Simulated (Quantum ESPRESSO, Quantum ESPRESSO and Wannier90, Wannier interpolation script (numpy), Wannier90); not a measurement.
# Ag: Hall response under strain

How sensitive is the Hall response of Ag to the lattice?

Program: Quantum ESPRESSO and Wannier90. Level of theory: PBE, plane waves, spinors with spin–orbit coupling; Wannier interpolation. Results are calculated unless marked as measured.

Report form: the programs' logs are mostly left out.

### 1. The starting structure

The structure is cubic, space group Fm-3m (No. 225). Conventional cell: a = 4.085 Å, b = 4.085 Å, c = 4.085 Å, α = 90.00°, β = 90.00°, γ = 90.00°. Ag has 12 Ag at 2.89 Å nearest.

The cell is taken from the Crystallography Open Database. 

### 2. Self-consistent run, Quantum ESPRESSO

Without spin–orbit coupling the spin Hall conductivity of a non-magnetic crystal vanishes, so the run uses two-component states. It also sets the energy scale for the windows of the Wannier step.

scf.in reads:

```
&control
  calculation = 'scf', prefix = 'w', outdir = './tmp', pseudo_dir = './pseudo'
/
&system
  ibrav = 0, nat = 1, ntyp = 1
  ecutwfc = 70
  occupations = 'smearing', smearing = 'fd', degauss = 0.003675
  nbnd = 29
  noncolin = .true., lspinorb = .true.
/
&electrons
  conv_thr = 1e-09, mixing_beta = 0.4, mixing_mode = 'plain', electron_maxstep = 100
/
CELL_PARAMETERS angstrom
 0.00000000 2.04275000 2.04275000
 2.04275000 0.00000000 2.04275000
 2.04275000 2.04275000 0.00000000
ATOMIC_SPECIES
 Ag 1.0 Ag.upf
ATOMIC_POSITIONS crystal
 Ag 0.00000000 0.00000000 0.00000000
K_POINTS automatic
 9 9 9 0 0 0
```

Command:

```console
OMP_NUM_THREADS=1 mpirun -n 8 pw.x -nk 8 -in scf.in > scf.out
```

The job ended after 9.5 s (8 MPI ranks of Arm Neoverse V1, shared host).

Read from the output:

```
Fermi energy : 17.76 eV
```

The run, held to time reversal, converged; its Fermi energy lies at 17.76 eV on this program's zero.

### 3. States on the Wannier mesh

This interface needs every point of a uniform mesh, without symmetry, and many empty states for the outer window.

nscf.in reads:

```
&control
  calculation = 'nscf', prefix = 'w', outdir = './tmp', pseudo_dir = './pseudo', verbosity = 'low'
/
&system
  ibrav = 0, nat = 1, ntyp = 1
  ecutwfc = 70
  occupations = 'smearing', smearing = 'fd', degauss = 0.003675
  nbnd = 46
  noncolin = .true., lspinorb = .true.
  nosym = .true., noinv = .true.
/
&electrons
  conv_thr = 1e-09, mixing_beta = 0.4, mixing_mode = 'plain', electron_maxstep = 100, diago_full_acc = .true.
/
CELL_PARAMETERS angstrom
 0.00000000 2.04275000 2.04275000
 2.04275000 0.00000000 2.04275000
 2.04275000 2.04275000 0.00000000
ATOMIC_SPECIES
 Ag 1.0 Ag.upf
ATOMIC_POSITIONS crystal
 Ag 0.00000000 0.00000000 0.00000000
K_POINTS crystal
216
 0.0000000000 0.0000000000 0.0000000000 0.00462963
 0.0000000000 0.0000000000 0.1666666667 0.00462963
 0.0000000000 0.0000000000 0.3333333333 0.00462963
 ... (the rest of the uniform mesh)
```

Command:

```console
OMP_NUM_THREADS=1 mpirun -n 8 pw.x -nk 8 -in nscf.in > nscf.out
```

The job ended after 30 s (8 MPI ranks; 4 min of CPU time).

### 4. The interface to Wannier90

Overlaps between neighbouring points give spreads and the position operator; the spin matrices serve the spin current.

pw2wan.in reads:

```
&inputpp
  outdir = './tmp', prefix = 'w', seedname = 'w'
  write_mmn = .true., write_amn = .true., write_spn = .true., spn_formatted = .true.
/
```

Command:

```console
OMP_NUM_THREADS=1 mpirun -n 8 pw2wannier90.x -in pw2wan.in > pw2wannier90.out
```

Run time: 14 s. Hardware: 8 MPI ranks.

### 5. Wannier90

Wannier90 first disentangles the subspace, then fixes the gauge.

w.win reads:

```
num_wann = 18
num_bands = 38
exclude_bands = 1-8
dis_win_max = 51.84
dis_froz_max = 20.76
dis_num_iter = 200
dis_conv_tol = 1e-7
dis_mix_ratio = 0.8
num_iter = 200
conv_tol = 1e-6
conv_window = 4
num_print_cycles = 50
guiding_centres = true
spinors = true
spn_formatted = true
write_u_matrices = true
begin projections
f=0.000000,0.000000,0.000000:s;p;d
end projections
begin unit_cell_cart
ang
 0.00000000 2.04275000 2.04275000
 2.04275000 0.00000000 2.04275000
 2.04275000 2.04275000 0.00000000
end unit_cell_cart
begin atoms_frac
Ag 0.00000000 0.00000000 0.00000000
end atoms_frac
mp_grid = 6 6 6
begin kpoints
 0.0000000000 0.0000000000 0.0000000000
 0.0000000000 0.0000000000 0.1666666667
 0.0000000000 0.0000000000 0.3333333333
 ... (the rest of the uniform mesh)
end kpoints
```

Command:

```console
OMP_NUM_THREADS=1 mpirun -n 8 wannier90.x w > wannier90.out
```

This step gave:

- gauge-invariant spread: 13.83 Å²
- diagonal spread: 1.85e-4 Å²
- off-diagonal spread: 8.717 Å²
- total spread: 22.55 Å²

Interpolated by postw90 (geninterp) along a path through the zone, the model misses the run's bands near the Fermi energy by 45 meV r.m.s. (94 meV at most).

### 6. Interpolation on dense meshes

The spin Berry curvature peaks sharply where spin–orbit coupling splits states near the Fermi energy, so the sum is repeated on finer meshes, and a temperature smooths the occupation step.

A script takes Wannier90's subspace and gauge as they are, with no iterations of its own, and reads the exact spin matrices. Pairs of states closer than 0.02 eV are damped in the spin and orbital sums (the key broadening serves the optics alone). Meshes are rounded to multiples of the Wannier mesh, and the results are averaged over the point group, which imposes its zeros and equalities. 

berry.in reads:

```
seed = w
model = wannier90
reduce_mesh = true
fermi_energy = 17.75804
temperature = 300
threads = 8
electrons = 11
meshes = 42 42 42  90 90 90  132 132 132
outer_window = 9.47 51.84
frozen_window = 9.47 20.76
broadening = 0.1
```

Command:

```console
python berry.py berry.in
```

Wall time 16 s (8 threads); peak memory 0.27 GiB; 1.8 min of CPU time.

The model's Fermi energy had to move by over 0.25 eV to hold the electrons, so its sums are not taken as properties.

This step gave:

| Quantity | Value |
| --- | --- |
| least singular value of the projections | 0.2256 |
| miss along the path near the Fermi energy, r.m.s. | 0.0453 eV |
| miss along the path near the Fermi energy, largest | 0.0938 eV |

### 7. Self-consistent run, Quantum ESPRESSO

The cell is changed (axial strain -0.040, counted from the unstrained cell), and the chain is run anew.

The cell differs from the one that the last finished run ended in (a 2.889 → 2.862 Å, b 2.889 → 2.862 Å, c 2.889 → 2.948 Å, α 60.0 → 59.0°, β 60.0 → 59.0°, γ 60.0 → 62.0°).

Changes to scf.in since step 2:

```diff
@@ -14,5 +14,5 @@
 CELL_PARAMETERS angstrom
- 0.00000000 2.04275000 2.04275000
- 2.04275000 0.00000000 2.04275000
- 2.04275000 2.04275000 0.00000000
+ 0.00000000 2.08487299 1.96104000
+ 2.08487299 0.00000000 1.96104000
+ 2.08487299 2.08487299 0.00000000
 ATOMIC_SPECIES
```

Command:

```console
OMP_NUM_THREADS=1 mpirun -n 8 pw.x -nk 8 -in scf.in > scf.out
```

It took 17 s on 8 MPI ranks; 2.2 min of CPU time.

Numbers from this step:

```yaml
fermi_energy: 17.78 eV
```

The run, held to time reversal, converged; its Fermi energy lies at 17.78 eV on this program's zero.

### 8. Subspace and localisation

Wannier90 is run for this member, with up to 200 localisation steps.

Changes to w.win since step 5:

```diff
@@ -3,4 +3,4 @@
 exclude_bands = 1-8
-dis_win_max = 51.84
-dis_froz_max = 20.76
+dis_win_max = 52.95
+dis_froz_max = 20.78
 dis_num_iter = 200
@@ -21,5 +21,5 @@
 ang
- 0.00000000 2.04275000 2.04275000
- 2.04275000 0.00000000 2.04275000
- 2.04275000 2.04275000 0.00000000
+ 0.00000000 2.08487299 1.96104000
+ 2.08487299 0.00000000 1.96104000
+ 2.08487299 2.08487299 0.00000000
 end unit_cell_cart
```

Command:

```console
OMP_NUM_THREADS=1 mpirun -n 8 wannier90.x w > wannier90.out
```

Numbers from this step:

```yaml
gauge_invariant_spread: 13.52 Å²
diagonal_spread: 2.87e-4 Å²
off_diagonal_spread: 8.484 Å²
total_spread: 22.00 Å²
```

Interpolated by postw90 (geninterp) along a path through the zone, the model misses the run's bands near the Fermi energy by 36 meV r.m.s. (60 meV at most).

### 9. Berry-phase sums

The same sums are made on Wannier90's model.

berry.in reads:

```
seed = w
model = wannier90
reduce_mesh = true
fermi_energy = 17.78488
temperature = 300
threads = 8
electrons = 11
meshes = 42 42 42  90 90 90  132 132 132
outer_window = 9.47 52.95
frozen_window = 9.47 20.78
broadening = 0.1
```

Command:

```console
python berry.py berry.in
```

Wall time 27 s (8 threads); peak memory 0.33 GiB; 3.3 min of CPU time.

The model's Fermi energy had to move by over 0.25 eV to hold the electrons, so its sums are not taken as properties.

Read from the output:

- least singular value of the projections: 0.2246
- miss along the path near the Fermi energy, r.m.s.: 0.0357 eV
- miss along the path near the Fermi energy, largest: 0.06 eV

### 10. Summary of results

```json
{
  "comparison": "none obtained"
}
```

**Reading.** Fewer than two runs gave values that stand (unstrained: the model's Fermi energy moved too far, axial strain -0.040: the model's Fermi energy moved too far, axial strain -0.020: the model's Fermi energy moved too far and axial strain +0.020: the model's Fermi energy moved too far), so the series gives no comparison.

[Logs and program files are shortened in this print: banners, set-up blocks, solver, clock and traceback lines can be left out without a mark of their own.]

[Logs are printed without paths, hosts, clocks, repeated set-up lines and the standing remarks that a program may print on its own settings, such as how far it seeks lower states.]

[Hosts, paths, dates, database ids (printed as entryN), source tags and the programs' standing remarks are cut or masked in the printed files.]

[Where a cell is said to come from a database of computed structures, the database is the Materials Project.]

[Lattice constants of own cells that a recipe calls measured were typed without a cited source.]

[This study's Quantum ESPRESSO runs used version 7.5.]
